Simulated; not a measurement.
**Formation energy and levels of the substitutional impurity Al_Ge in ThGeO4 (I4_1/amd)**

Charge states of Al_Ge in ThGeO4 (I4_1/amd), set against the band edges. Model: a cell of 48 host atoms with 1 Ge taken out and 1 Al put in.

Method: place-levels on PBEsol runs: charge-transition levels and formation energies with image-charge correction and potential alignment at the atomic sites.

## (1) The starting structure

The cell holds 48 atoms: 8 Th, 7 Ge, 1 Al and 32 O. Cell: a = 9.748 Å, b = 9.748 Å, c = 10.235 Å, α = 58.3°, β = 58.3°, γ = 63.3°. It derives from ThGeO4 (space group I4_1/amd). Nearest the centre at fractional (0.500, 0.500, 0.500): Al15 at 0.00 Å, O30 at 1.76 Å, O47 at 1.76 Å, O34 at 1.76 Å, O19 at 1.76 Å, Th2 at 3.27 Å, Th4 at 3.27 Å, O26 at 3.62 Å.

Known beforehand: the electronic dielectric constant, (3.93, 3.93, 4.27), and the static one, (14.55, 14.55, 13.71), from a response run on this crystal (DFPT, PBEsol) at that run's own cell.

The cell's shortest repeat is 9.7 Å.

## (2) The runs of each charge state

A transition level is the Fermi level at which two charge states cost the same, so each charge needs its own total energy, at its own relaxed structure.

Each atom starts 0.08 Å or so off its site in a random direction: a symmetric start keeps its symmetry, and would miss off-centre moves and Jahn–Teller distortions. Forces are taken at the zone centre alone. The cell holds 1 electron more than the neutral one, with a uniform background that keeps it neutral on the whole.

The sampling was tested on the host first: at the k-points planned (1x1x1 Gamma-centred) its energy lies 0.003 eV an atom from the dense-mesh value, under the bound of 0.02 eV set for this test; that bounds the host's error, not the defect's.

One state's input; the others differ in charge, spin, start and seed, and in occupations where the table says so.

Contents of qm1.relax/input.yaml:

```yaml
crystal:
  lattice:
    - [0.0, 7.23753662, 6.53044721]
    - [7.23753662, 0.0, 6.53044721]
    - [7.23753662, 7.23753662, 0.0]
  atoms:
    - { symbol: Th, position: [0.0, 0.0, 0.5] }
    - { symbol: Th, position: [0.25, 0.25, 0.75] }
[... 1 atom line left out ...]
    - { symbol: Th, position: [0.75, 0.75, 0.25] }
[... 2 atom lines left out ...]
    - { symbol: Th, position: [0.625, 0.125, 0.875] }
[... 7 atom lines left out ...]
    - { symbol: Ge, position: [0.5, 0.5, 0.5] }
[... 3 atom lines left out ...]
    - { symbol: O, position: [0.50179468, 0.31917169, 0.68082831] }
[... 1 atom line left out ...]
    - { symbol: O, position: [0.12679468, 0.44417169, 0.87320532] }
    - { symbol: O, position: [0.37679468, 0.69417169, 0.12320532] }
[... 1 atom line left out ...]
    - { symbol: O, position: [0.87679468, 0.19417169, 0.62320532] }
    - { symbol: O, position: [0.19417169, 0.87679468, 0.30582831] }
    - { symbol: O, position: [0.44417169, 0.12679468, 0.55582831] }
    - { symbol: O, position: [0.69417169, 0.37679468, 0.80582831] }
[... 2 atom lines left out ...]
    - { symbol: O, position: [0.31917169, 0.50179468, 0.49820532] }
[... 3 atom lines left out ...]
    - { symbol: O, position: [0.49820532, 0.68082831, 0.50179468] }
[... 2 atom lines left out ...]
    - { symbol: O, position: [0.12320532, 0.80582831, 0.69417169] }
[... 1 atom line left out ...]
    - { symbol: O, position: [0.62320532, 0.30582831, 0.19417169] }
    - { symbol: O, position: [0.87320532, 0.55582831, 0.44417169] }
[... 1 atom line left out ...]
    - { symbol: O, position: [0.30582831, 0.62320532, 0.87679468] }
    - { symbol: O, position: [0.55582831, 0.87320532, 0.12679468] }
    - { symbol: O, position: [0.80582831, 0.12320532, 0.37679468] }
[... 2 atom lines left out ...]
    - { symbol: O, position: [0.68082831, 0.49820532, 0.31917169] }
    - { symbol: O, position: [0.93082831, 0.74820532, 0.56917169] }
  supercell: [1, 1, 1]
  defects: [{ substitution: { at: 14, symbol: Al } }]
total_charge: -1
basis:
  ecutwfc: 420
  xc_grid: 2
hamiltonian:
  xc: pbesol
kpoints:
  mp_grid: { grid: [1, 1, 1] }
scf:
  occupations: { method: fixed }
  max_iter: 80
output:
  forces: true
  charged_corrections:
    epsilon: [3.93, 3.93, 4.27]
    static_epsilon: [14.55, 14.55, 13.71]
relax:
  f_tol: 0.02
  max_steps: 80
  random_displacement: { amplitude: 0.08, seed: 5249 }
checkpoint:
  write: "../qm1.relax.run"
  compress: false
  write_wavefunctions: true
  write_every: 100000
```

Command:

```sh
$ dft run input.yaml --threads 4 --pin off --max-ram 7536MiB --backend cpu --events-out ev --progress --plain --runs-dir out
```

The run of this state that the levels use, under PBEsol:

Contents of qm1.point/input.yaml:

```yaml
crystal:
  checkpoint: "../qm1.relax.run"
  host: checkpoint
total_charge: -1
basis:
  ecutwfc: 420
  xc_grid: 2
hamiltonian:
  xc: pbesol
kpoints:
  mp_grid: { grid: [1, 1, 1] }
scf:
  occupations: { method: fixed }
  max_iter: 80
output:
  forces: true
  eigenvalues: true
  charged_corrections:
    epsilon: [3.93, 3.93, 4.27]
    static_epsilon: [14.55, 14.55, 13.71]
    defect_position: [0.5, 0.5, 0.5]
  eigenstates: { localisation: true }
  populations: true
  band_densities: [{ bands: [v1, v1] }, { bands: [c1, c1] }]
  write_density: true
  write_potential: true
  volumetric_format: npy
checkpoint:
  read: "../qm1.relax.run"
  write: "../qm1.point.run"
  compress: false
  write_wavefunctions: false
  write_every: 100000
```

Relaxations under PBEsol at the zone centre alone; times on 4 threads of Arm Neoverse V1, shared host:

```
charge  moment (μB)  occupations    outcome  steps  largest displacement against the far atoms (Å)     time
    −1            0        fixed  converged      6                                            0.05     26 s
     0            1        fixed  converged      6                                            0.05  1.8 min
```

Single points under PBEsol at the zone centre alone; times on 4 threads of Arm Neoverse V1, shared host:

```
charge  moment (μB)  occupations    outcome   time
    −1            0        fixed  converged  5.1 s
     0            1        fixed  converged   20 s
```

Distances (Å) from Al15 to the nearest atoms after relaxation with PBEsol:

```
charge  moment (μB)      1.      2.      3.      4.       5.       6.
    −1            0  O 1.78  O 1.78  O 1.78  O 1.78  Th 3.21  Th 3.21
     0            1  O 1.78  O 1.78  O 1.78  O 1.78  Th 3.23  Th 3.23
```

## (3) Placing the levels, PBEsol

A charged cell interacts with its images and the background, and its potential has another zero than the host's. place-levels removes the first by a point-charge model, screened by the static dielectric constant since the ions have relaxed around the charge, and the second by comparing potentials at atoms far from the defect.

The host is a run of the defect-free crystal in the same cutoffs, grids and k-points, so that basis and sampling errors cancel in part in the differences. Its band edges come from a run of the primitive cell that searches the zone for them. Chemical potentials are energies per atom of Ge (diamond) and Al (fcc), run with the same functional and cutoff.

Contents of levels.point.yaml:

```yaml
host:
  run: host.point.run
  levels_from: { run: edges.point.run }
states: [qm1.point.run, q0_M1.point.run]
geometry_from:
  qm1.point.run: qm1.relax.run
  q0_M1.point.run: q0_M1.relax.run
  host.point.run: host.relax.run
chemical_potentials:
  Ge:
    energy: -4253.496485
    dataset: <sha256 of the dataset>
  Al:
    energy: -524.553864
    dataset: <sha256 of the dataset>
epsilon: [3.93, 3.93, 4.27]
static_epsilon: [14.55, 14.55, 13.71]
vertical:
  - { from: qm1.point.run, to: qm1.point_neutral.run }
```

Command:

```sh
$ dft place-levels levels.point.yaml -- --threads 4 --pin off --max-ram 7536MiB
```

Numbers of over 12 decimals in the logs are rounded to 6 here.

The log of the run:

```text
[... repeated set-up lines and file paths are left out, and long positions are rounded to six places ...]
(0/-1) 0.156 eV above the valence edge, 3.743 eV under the conduction edge
formation energy of charge 0: -0.858 eV with the Fermi level at the valence edge
formation energy of charge -1: -0.702 eV with the Fermi level at the valence edge
vertical -1 to 0: no energy, since no alignment is typed
  the change from vertical[0].from (qm1.point.run) to vertical[0].to (qm1.point_neutral.run): by its potential at epsilon [3.93, 3.93, 4.27] it stands at 0.500 0.499 0.501, with an rms radius of about 5.7 Å (3.3 3.3 3.3 Å across the planes of the cell's [...]
  edges by pbesol of host.levels_from (edges.point.run), its mesh sampled to repeats of 36.42 Å (the valence edge -0.002 eV and the conduction edge +0.000 eV from those of the host's own run), gap 3.899 eV; the host is sampled to repeats of 9.75 Å
  the defect's cells are sampled to repeats of 9.75 Å, like sampling
  charge 0: +0.000 eV for its dipole among its images, +0.000 omitted
  charge -1: -152742.0470 eV with its correction of +0.188 eV, at epsilon [14.55, 14.55, 13.71], aligned at sites: -0.0228 eV, mean over 9 atomic sites at or beyond 4.87 Å from the defect at [0.5000, 0.5000, 0.5000], with +0.000000 for the charge's moments [...]
  of states[1] (q0_M1.point.run): its only k-point is the zone centre, where a defect's energies can be off by tenths of an eV or more: see "From the zone centre to a mesh" in the quickstart; [...]
  of states[0] (qm1.point.run): it parts from the run at its places by a charge that spreads by about 3.3 Å along one vector (1.4 Å or more is wide), by its potential at epsilon [3.93, 3.93, 4.27], taken for that of held ions (one typed too small widens it), [...]
  of vertical[0].from (qm1.point.run): its only k-point is the zone centre, where a defect's energies can be off by tenths of an eV or more: see "From the zone centre to a mesh" in the quickstart; [...]
  of vertical[0].to (qm1.point_neutral.run): its only k-point is the zone centre, where a defect's energies can be off by tenths of an eV or more: see "From the zone centre to a mesh" in the quickstart; stability_check_not_made
```

Wall time 0.23 s (4 threads of Arm Neoverse V1, shared host).

Levels between the charges placed, in eV above the valence top:

```
        gap (eV)  (0/−1)
PBEsol      3.90    0.16
```

Corrections by state:

```
charge  moment (μB)  image terms and alignment (eV)  band filling (eV)                                  ε used  over the lowest of its charge, as the program ranks them, band filling apart (eV)
     0          1.0                           0.000                  -                                       -                                                                              0.000
    −1          0.0                           0.188                  -  principal values (13.71, 14.55, 14.55)                                                                              0.000
```

The charged structures listed were also run neutral, and place-levels reads from each pair, by the potential or the spins, how wide the charge is by which they differ; that can be the carrier of either run.

```
charge  rms radius (Å)  spread where it is widest against the cell (Å)  wide from (Å)  reading
    −1             5.7                                            3.32           1.40     wide
```

The neutral runs of these pairs need not share the spin of the lowest neutral state, and very wide values only mean spread over the cell.

From the program's caveats on the states, each cut to its opening words:

- charge 0 (1 μB), −1: its only k-point is the zone centre, where a defect's energies can be off by tenths of an eV or more
- charge 0 (1 μB), −1: its alignment with the host at atomic sites is doubtful: the cell is too small to show whether the defect's potential has decayed: take a larger one
- charge 0 (1 μB): flagged: stability check not made
- charge −1: it parts from the run at its places by a charge that spreads by about 3.3 Å along one vector (1.4 Å or more is wide), by its potential at epsilon [3.93, 3.93, [...]

Chemical potentials of the elements' reference phases, run alike. Formation energy by charge state (elemental references; gap 3.90 eV):

```
charge  at valence top (eV)  at conduction bottom (eV)  correction included (eV)
     0                -0.86                      -0.86                      0.00
    −1                -0.70                      -4.60                      0.19
```

Fermi level (eV), lowest formation energy (eV) and a bar from the least value:
```
     0.00      -0.86 ##############################
     0.35      -1.06 ############################
     0.71      -1.41 ##########################
     1.06      -1.76 #######################
     1.42      -2.12 ####################
     1.77      -2.47 #################
     2.13      -2.83 ##############
     2.48      -3.18 ###########
     2.84      -3.54 #########
     3.19      -3.89 ######
     3.54      -4.25 ###
     3.90      -4.60
```

## (4) A changed set-up

In this try the input is made faulty on purpose, to show what that does.

Another version of the file is tried.

levels.try1.yaml is levels.point.yaml with these lines changed:

```diff
-  Ge:
-    energy: -4253.496485
-    dataset: <sha256 of the dataset>
-  Al:
-    energy: -524.553864
-    dataset: <sha256 of the dataset>
+  Ge: -4253.496485
+  Al: -524.553864
```

Command:

```sh
$ dft place-levels levels.try1.yaml -- --threads 4 --pin off --max-ram 7536MiB
```

The log of the run:

```text
Error: YAML parse error: error: line 10 column 3: chemical_potentials.Al: expected a mapping of `energy` and `dataset` (the content sha256 that the runs behind the energy print of the element's pseudopotential file), got a number
  --> <input>:10:3
   |
 8 |   host.point.run: host.relax.run
 9 | chemical_potentials:
10 |   Ge: -4253.496485
   |   ^ chemical_potentials.Al: expected a mapping of `energy` and `dataset` (the content sha256 that the runs behind the energy print of the element's pseudopotential file), got a number
11 |   Al: -524.553864
12 | epsilon: [3.93, 3.93, 4.27]
   |
```

Wall time 0.01 s (4 threads of Arm Neoverse V1, shared host).

The change: chemical potentials as bare numbers.

No levels were formed: the file was rejected.

## (5) Results

```json
{"gap of the host": "3.90 eV (PBEsol)", "level (0/minus 1)": "0.16 eV above the valence top", "lowest of the charges placed, just above the valence top (0.02 eV)": "0", "lowest of the charges placed, just below the conduction bottom (0.02 eV)": "−1", "lowest formation energy at mid-gap of the charges run, elemental references": "-2.65 eV"}
```

In words: Of the charges placed (−1 and 0), the lowest changes at 0.16 eV (0/−1) above the valence top, in a gap of 3.90 eV. (0/−1) lies nearer to a band edge than the share of the finite-size correction in it (0.19 eV), and that correction holds for a localised charge alone. Charges above 0 and below −1 were not placed, so these runs say nothing of levels that involve them. States placed: 0 at 1 μB; −1 at 0 μB. Other spin states or structures, where not listed, weren't placed. Al is taken at its element; compounds, which aren't counted here, bound the chemical potentials and would shift these formation energies. The lowest formation energy (elemental references) is negative across the gap, so the defect would form by itself: these chemical potentials lie beyond what competing compounds allow, or the host is unstable against it. The program doubts the alignment of potentials for at least one state, a sign that the cell is small. Limits: sampling at the zone centre alone can move energies of charged and open-shell states by tenths of an eV or more in cells of this size; PBEsol makes the gap too small and tends to spread out bound carriers; where a gas molecule sets a chemical potential or the host's formation energy, its binding is uncorrected; spin–orbit coupling, which can matter with heavy atoms, is left out.

[Logs are printed without paths, hosts, clocks, repeated set-up lines and the standing remarks that a program may print on its own settings, such as how far it seeks lower states.]

[Hosts, paths, dates, database ids (printed as entryN), source tags and the programs' standing remarks are cut or masked in the printed files.]

[Where a table of states has a column of steps, it counts the stored structures, which are thinned; the runs took as many ionic steps or more.]

[A defect's name tells the site on which it was built; relaxed atoms can leave that site.]

[For some hosts the program warned that the k-mesh of the response run may be too coarse for force constants and the static dielectric constant; such warnings are not shown here.]
